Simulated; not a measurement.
**SrH2O2 (model structure): convergence and level of theory in optics**

Settings are changed, step by step, from a base run on SrH2O2 (model structure). The structure is a model built here, which may or may not match a known phase.

Method: DFT, PBE, plane-wave PAW, default files, scalar-relativistic, independent-particle optical response without local fields.

## (1) The structure

The cell holds 5 atoms: 1 Sr, 2 O and 2 H. Its edges and angles: a = 4.048 Å, b = 4.048 Å, c = 29.838 Å, α = 90.0°, β = 90.0°, γ = 60.0°. All Ca replaced by Sr in a single layer of CaH2O2. Vacuum lies along c. The height across the vacuum is the one that the program set for its solve, not the one typed.

## (2) Relaxation

The structure was built or cut out here, so it is relaxed before any spectrum is computed.

This step: DFT, PBE, plane-wave PAW, default files, scalar-relativistic, relaxation.

File input.yaml:

```yaml
crystal:
  lattice:
    - [4.04795276, 0.0, 0.0]
    - [2.02397638, 3.50562993, 0.0]
    - [0.0, 0.0, 18.88545421]
  atoms:
    - { symbol: Sr, position: [0.66666667, 0.66666667, 0.53381324] }
    - { symbol: O, position: [0.0, 0.0, 0.47417541] }
    - { symbol: O, position: [0.33333333, 0.33333333, 0.57992418] }
    - { symbol: H, position: [0.0, 0.0, 0.42007582] }
    - { symbol: H, position: [0.33333333, 0.33333333, 0.52540945] }
  periodic: [true, true, false]
kpoints:
  mp_grid: { grid: [8, 8, 1] }
scf:
  occupations: { method: fermi_dirac, width: 0.05 }
hamiltonian:
  xc: pbe
  pseudopotentials: { kind: paw }
output:
  forces: true
  stress: true
relax:
  f_tol: 0.02
  max_steps: 50
  cell: {}
```

On the command line:

```console
> dft run input.yaml --threads 4 --pin off --max-ram 8192MiB --backend cpu --events-out ev --progress --plain --runs-dir out
```

Numbers of over 12 decimals in the logs are rounded to 6 here.

The program printed:

```text
[...]
cell:  # Å, volume = 447.6634 Å³
    - [4.162252, 0, 0]
    - [2.081126, 3.604616, 0]
    - [0, 0, 29.837618]
  atoms:
    - { symbol: Sr, position: [0.666667, 0.666667, 0.340929] }
    - { symbol: O, position: [-6.282276529180816e-17, -2.1464311915574535e-17, 0.300191] }
    - { symbol: O, position: [0.333333, 0.333333, 0.363744] }
    - { symbol: H, position: [-6.043126928723271e-17, -2.1464311915574532e-17, 0.267703] }
    - { symbol: H, position: [0.333333, 0.333333, 0.330925] }
[key lines of the parts left out:]
SCF converged after 7 iterations
Free energy (F): -4714.252995 eV
Fermi energy:    -3.553287 eV
P = ½ c Tr σ = 0.0359 N/m
```

Run time: 12 s. Hardware: 4 threads of Intel Xeon Platinum 8488C (Sapphire Rapids), shared host; peak memory 0.64 GiB.

With the open boundary the program solves in a cell lengthened to 29.8 Å along the normal; volumes below are of that cell.

Step by step:

```tsv
step	energy less that of the first step (eV)	largest force component (eV/Å)	volume (Å³)
1	0.0000	2.5193	423.41
2	-0.1109	0.8081	436.39
3	-0.1637	0.2538	446.17
4	-0.1878	0.1147	441.48
5	-0.1890	0.0671	443.20
6	-0.1887	0.0015	445.31
7*	-0.2034	0.0032	445.31
8	-0.2028	0.0073	447.66
9*	-0.2040	0.0071	447.66
```

Relaxation steps marked * repeat the geometry before them on a plane-wave basis chosen anew for their cell, so energy and pressure can jump there.

The run keeps the 6 symmetry operations that it works with, so distortions that break them were not tested.

```tsv
cell as run	before	after	change
a (Å)	4.048	4.162	+2.8 %
b (Å)	4.048	4.162	+2.8 %
```

The atoms that moved most (Å, along periodic axes as changes of fractional coordinates times the final cell, across vacuum about the mean position):

```tsv
atom	dx	dy	dz	length
O3	0.000	0.000	-0.099	0.099
Sr1	0.000	0.000	0.091	0.091
H4	0.000	0.000	0.054	0.054
H5	0.000	0.000	-0.049	0.049
```

The relaxation ends with a largest force component of 0.0071 eV/Å.

## (3) Spectrum

The spectrum is a sum over vertical transitions between filled and empty bands at the fixed density, so many empty bands are needed.

This step: DFT, PBE, plane-wave PAW, default files, scalar-relativistic, independent-particle optical response without local fields.

File input.yaml:

```yaml
crystal:
  lattice:
    - [4.1622521887, 0.0, 0.0]
    - [2.0811260943, 3.6046161323, 0.0]
    - [0.0, 0.0, 29.8376177666]
  atoms:
    - { symbol: Sr, position: [0.6666666667, 0.6666666667, 0.3409292554] }
    - { symbol: O, position: [0.0, 0.0, 0.3001909924] }
    - { symbol: O, position: [0.3333333333, 0.3333333333, 0.3637442862] }
    - { symbol: H, position: [0.0, 0.0, 0.267702543] }
    - { symbol: H, position: [0.3333333333, 0.3333333333, 0.3309246691] }
  periodic: [true, true, false]
kpoints:
  mp_grid: { grid: [7, 7, 1] }
scf:
  occupations: { method: fixed }
hamiltonian:
  xc: pbe
  pseudopotentials: { kind: paw }
output:
  optics:
    e_range: [0, 10]
    de: 0.05
    sigma: 0.05
    nscf_kmesh: { grid: [12, 12, 1] }
    bands: { spectra_wanted_up_to: 10 }
```

The program printed:

```text
[...]
Crystal: 5 atoms, lattice volume = 447.663 Å³
Basis set: ecut = 420 eV, 8637 PW (Γ)
Bands: 17, of which v1, the nominal top of the filled ones, is band 12 counted from 1 (11 counted from 0)
[...]
k-points: 8 of 49 (time reversal used)
[...]
SCF 1 converged in 11 iterations: F = -4714.253073 eV  dr2 = 3.48e-13
[...]
SCF converged after 11 iterations
Free energy (F): -4714.253073 eV
[...]
Fermi energy:    -5.380144 eV
[...]
(head of the table of spectra)
# eps_inf(xx yy zz) = 1.273946 1.273946 1.227043
# eps_inf_bands = all
# eps_inf_summed_bands(xx yy zz) = 1.233407 1.233407 1.181322
# eps_inf_completed(xx yy zz) = 1.273946 1.273946 1.227043
# k_sum = mesh_cells
# eps2_relative_error = 0.0007
# eps_inf_relative_error = 0.0073
# f_sum_n_eff(xx yy zz) = 10.784682 10.784682 11.574045 of n_electrons = 24.000000
# f_sum_n_eff_momentum_only(xx yy zz) = 12.266212 12.266212 13.054521
# n_bands = 43
# n_bands_set_by = photon_energy
# valid_up_to_ev = 12.822335
# evaluated_top_ev = 48.900000
# all_electron_strengths = true
# band_completion = completed
# lanczos_steps = 11
# wanted_up_to_ev = 10.000000
# change_inside_cells = 0.0009 (estimated)
```

It took 19 s on 4 threads; peak memory 1.2 GiB.

Numbers from this step:

- static polarisability along x: 0.6505 Å
- onset (0.5 % absorbance, or the direct gap if higher): 3.569 eV
- strongest absorbance peak: 7.981 eV
- peak absorbance: 6.056 %
- least direct gap on the mesh: 3.569 eV
- bands summed: 43
- spectra valid up to: 12.82 eV
- program's estimate of the k-sum error in Im epsilon: 0.07 %
- electrons in the f-sum: 10.78

The absorbance of the free sheet, E ∥ x or y has structure finer than the step of the table below, so its rows give means over 0.5 eV, whole bins alone (the curve runs from 0 to 10 eV). Peaks (eV: height): 6.90: 3.34, 7.35: 3.74, 8.00: 5.98, 8.35: 5.04, 9.20: 5.55.

Absorbance of the free sheet, E ∥ x or y against photon energy; means over each step:

```tsv
photon energy (eV)	absorbance of the free sheet, E ∥ x or y (%)
3.0	0
3.5	0.423
4.0	0.940
4.5	0.701
5.0	0.872
5.5	0.899
6.0	1.01
6.5	1.57
7.0	2.84
7.5	3.64
8.0	5.14
8.5	3.90
9.0	4.47
9.5	4.04
```

## (4) Functional LDA

Another local or semilocal functional on the same cell shows how much of the result is the choice of functional.

This step: DFT, LDA, plane-wave PAW, default files, scalar-relativistic, independent-particle optical response without local fields.

Changes to input.yaml since step 3:

```diff
@@ -17,3 +17,3 @@
 hamiltonian:
-  xc: pbe
+  xc: lda
   pseudopotentials: { kind: paw }
```

The program printed:

```text
[...]
Crystal: 5 atoms, lattice volume = 447.663 Å³
Basis set: ecut = 420 eV, 8637 PW (Γ)
Bands: 17, of which v1, the nominal top of the filled ones, is band 12 counted from 1 (11 counted from 0)
[...]
k-points: 8 of 49 (time reversal used)
[...]
SCF 1 converged in 12 iterations: F = -4589.304851 eV  dr2 = 3.51e-12
[...]
SCF converged after 12 iterations
Free energy (F): -4589.304851 eV
[...]
Fermi energy:    -5.697144 eV
[...]
(head of the table of spectra)
# eps_inf(xx yy zz) = 1.288480 1.288480 1.230969
# eps_inf_bands = all
# eps_inf_summed_bands(xx yy zz) = 1.248779 1.248779 1.185559
# eps_inf_completed(xx yy zz) = 1.288480 1.288480 1.230969
# k_sum = mesh_cells
# eps2_relative_error = 0.0008
# eps_inf_relative_error = 0.0073
# f_sum_n_eff(xx yy zz) = 10.941499 10.941499 11.590403 of n_electrons = 24.000000
# f_sum_n_eff_momentum_only(xx yy zz) = 12.470719 12.470719 13.099276
# n_bands = 42
# n_bands_set_by = photon_energy
# valid_up_to_ev = 12.736265
# evaluated_top_ev = 48.950000
# all_electron_strengths = true
# band_completion = completed
# lanczos_steps = 11
# wanted_up_to_ev = 10.000000
# change_inside_cells = 0.0010 (estimated)
```

Wall time 19 s (4 threads); peak memory 1.1 GiB; 70 s of CPU time.

Numbers from this step:

```
static polarisability along x                         : 0.6850 Å
onset (0.5 % absorbance, or the direct gap if higher) : 3.534 eV
strongest absorbance peak                             : 7.700 eV
peak absorbance                                       : 6.913 %
least direct gap on the mesh                          : 3.534 eV
bands summed                                          : 42
spectra valid up to                                   : 12.74 eV
program's estimate of the k-sum error in Im epsilon   : 0.08 %
electrons in the f-sum                                : 10.94
```

The absorbance of the free sheet has structure finer than the step of the table below, so its rows give means over 0.25 eV, whole bins alone (the curve runs from 0 to 10 eV). Peaks (eV: height): base run 6.900: 3.34, 7.350: 3.74, 8.000: 5.98, 8.350: 5.04, 9.200: 5.55; functional LDA 6.700: 3.85, 7.700: 6.91, 8.300: 5.59, 9.100: 5.80, 9.450: 4.78, 9.600: 4.87.

The runs together. Table of absorbance of the free sheet by photon energy; means over each step:

```tsv
photon energy (eV)	base run (%)	functional LDA (%)
3.25	0	0
3.50	0.284	0.494
3.75	1.09	1.22
4.00	0.936	1.05
4.25	0.802	0.917
4.50	0.698	0.804
4.75	0.701	0.716
5.00	0.907	0.815
5.25	0.911	1.13
5.50	0.902	1.15
5.75	0.880	1.12
6.00	1.03	1.09
6.25	1.18	1.24
6.50	1.40	1.86
6.75	2.57	3.21
7.00	2.87	2.81
7.25	3.05	3.16
7.50	3.14	4.23
7.75	5.18	6.03
8.00	5.32	4.86
8.25	4.65	4.62
8.50	3.81	3.46
8.75	3.29	3.63
9.00	4.56	5.14
9.25	4.71	4.07
9.50	4.17	4.28
9.75	3.74	3.96
```

The static polarisability goes from 0.650 to 0.685 Å, the least direct gap goes from 3.57 to 3.53 eV, the onset goes from 3.57 to 3.53 eV and the strongest peak goes from 7.98 to 7.70 eV, at about the same cost.

## (5) One more variant

In this try the input is made faulty on purpose, to show what that does.

This step: DFT, PBE, plane-wave PAW, default files, scalar-relativistic, independent-particle optical response without local fields.

Changes to input.yaml since step 4:

```diff
@@ -16,4 +16,5 @@
   occupations: { method: fixed }
+  max_iter: 60
 hamiltonian:
-  xc: lda
+  xc: pbe
   pseudopotentials: { kind: paw }
@@ -26 +27,2 @@
     bands: { spectra_wanted_up_to: 10 }
+    scheme: lorentzian
```

The program printed:

```text
Error: YAML parse error: error: line 28 column 5: unknown variant `lorentzian`, expected one of fermi_dirac, gaussian, methfessel_paxton
  --> <input>:28:5
   |
26 |     nscf_kmesh: { grid: [12, 12, 1] }
27 |     bands: { spectra_wanted_up_to: 10 }
28 |     scheme: lorentzian
   |     ^ unknown variant `lorentzian`, expected one of fermi_dirac, gaussian, methfessel_paxton
```

It took 0.02 s on 4 threads; peak memory 0.027 GiB.

The run ended with an error.

The program's message: “Error: YAML parse error: error: line 28 column 5: unknown variant `lorentzian`, expected one of fermi_dirac, gaussian, methfessel_paxton”

The change that led to it: output.optics.scheme = "lorentzian".

The base run's input doesn't have this fault.

## (6) Uniaxial strain, x +6.0 %

How does the response follow a deformation of the cell?

Changes to input.yaml since step 5:

```diff
@@ -2,4 +2,4 @@
   lattice:
-    - [4.1622521887, 0.0, 0.0]
-    - [2.0811260943, 3.6046161323, 0.0]
+    - [4.41198732, 0.0, 0.0]
+    - [2.20599366, 3.6046161323, 0.0]
     - [0.0, 0.0, 29.8376177666]
@@ -16,3 +16,2 @@
   occupations: { method: fixed }
-  max_iter: 60
 hamiltonian:
@@ -25,4 +24,3 @@
     sigma: 0.05
-    nscf_kmesh: { grid: [12, 12, 1] }
+    nscf_kmesh: { grid: [10, 10, 1] }
     bands: { spectra_wanted_up_to: 10 }
-    scheme: lorentzian
```

The program printed:

```text
[...]
Crystal: 5 atoms, lattice volume = 474.523 Å³
Basis set: ecut = 420 eV, 9253 PW (Γ)
Bands: 17, of which v1, the nominal top of the filled ones, is band 12 counted from 1 (11 counted from 0)
[...]
k-points: 16 of 49 (time reversal used)
[...]
SCF 1 converged in 10 iterations: F = -4714.181979 eV  dr2 = 6.37e-12
[...]
SCF converged after 10 iterations
Free energy (F): -4714.181979 eV
[...]
Fermi energy:    -5.298081 eV
[...]
(head of the table of spectra)
# eps_inf(xx yy zz) = 1.270732 1.267773 1.217853
# eps_inf_bands = all
# eps_inf_summed_bands(xx yy zz) = 1.231437 1.229448 1.174855
# eps_inf_completed(xx yy zz) = 1.270732 1.267773 1.217853
# k_sum = mesh_cells
# eps2_relative_error = 0.0008
# eps_inf_relative_error = 0.0077
# f_sum_n_eff(xx yy zz) = 10.716103 10.802786 11.656867 of n_electrons = 24.000000
# f_sum_n_eff_momentum_only(xx yy zz) = 12.207663 12.287104 13.132697
# n_bands = 45
# n_bands_set_by = photon_energy
# valid_up_to_ev = 12.957613
# evaluated_top_ev = 48.900000
# all_electron_strengths = true
# band_completion = completed
# lanczos_steps = 11
# wanted_up_to_ev = 10.000000
# change_inside_cells = 0.0010 (estimated)
```

Run time: 32 s. Hardware: 4 threads; peak memory 1.4 GiB.

This step gave:

- static polarisability along x: 0.6428 Å
- onset (0.5 % absorbance, or the direct gap if higher): 3.524 eV
- strongest absorbance peak: 7.514 eV
- peak absorbance: 6.636 %
- least direct gap on the mesh: 3.452 eV
- bands summed: 45
- spectra valid up to: 12.96 eV
- electrons in the f-sum: 10.72

The atoms keep their fractional positions in the strained cell; they aren't relaxed.

The static polarisability goes from 0.650 to 0.643 Å, the least direct gap goes from 3.57 to 3.45 eV, the onset goes from 3.57 to 3.52 eV and the strongest peak goes from 7.98 to 7.51 eV, at 1.7 times the base run's time.

## (7) Sum at the mesh points, 10×10×1

How good is the plain sum over mesh points?

Changes to input.yaml since step 6:

```diff
@@ -2,4 +2,4 @@
   lattice:
-    - [4.41198732, 0.0, 0.0]
-    - [2.20599366, 3.6046161323, 0.0]
+    - [4.1622521887, 0.0, 0.0]
+    - [2.0811260943, 3.6046161323, 0.0]
     - [0.0, 0.0, 29.8376177666]
@@ -25,2 +25,3 @@
     nscf_kmesh: { grid: [10, 10, 1] }
+    kdotp_interpolation: "off"
     bands: { spectra_wanted_up_to: 10 }
```

The program printed:

```text
[...]
Crystal: 5 atoms, lattice volume = 447.663 Å³
Basis set: ecut = 420 eV, 8637 PW (Γ)
Bands: 17, of which v1, the nominal top of the filled ones, is band 12 counted from 1 (11 counted from 0)
[...]
k-points: 8 of 49 (time reversal used)
[...]
SCF 1 converged in 11 iterations: F = -4714.253073 eV  dr2 = 3.48e-13
[...]
SCF converged after 11 iterations
Free energy (F): -4714.253073 eV
[...]
Fermi energy:    -5.380144 eV
[...]
(head of the table of spectra)
# eps_inf(xx yy zz) = 1.273853 1.273853 1.226960
# eps_inf_bands = all
# eps_inf_summed_bands(xx yy zz) = 1.233215 1.233215 1.181265
# eps_inf_completed(xx yy zz) = 1.273853 1.273853 1.226960
# k_sum = mesh_points (output.optics.kdotp_interpolation: off)
# eps_inf_relative_error = 0.0031
# f_sum_n_eff(xx yy zz) = 10.771504 10.771504 11.571447 of n_electrons = 24.000000
# f_sum_n_eff_momentum_only(xx yy zz) = 12.248853 12.248853 13.053083
# n_bands = 43
# n_bands_set_by = photon_energy
# valid_up_to_ev = 12.856475
# evaluated_top_ev = 48.850000
# all_electron_strengths = true
# band_completion = completed
# lanczos_steps = 11
# wanted_up_to_ev = 10.000000
```

Elapsed: 9 s, on 4 threads; peak memory 0.76 GiB; 33 s of CPU time.

Read-outs, printed or worked out from the files:

```
static polarisability along x : 0.6502 Å
least direct gap on the mesh  : 3.569 eV
bands summed                  : 43
spectra valid up to           : 12.86 eV
electrons in the f-sum        : 10.77
```

The sum runs over mesh points 0.17 Å⁻¹ apart with no interpolation, so peaks are partly noise of the mesh and static values carry its error.

(Part 1 of 2 ends here.)

[Logs are printed without paths, hosts, clocks, repeated set-up lines and the standing remarks that a program may print on its own settings, such as how far it seeks lower states.]

[Hosts, paths, dates, database ids (printed as entryN), source tags and the programs' standing remarks are cut or masked in the printed files.]
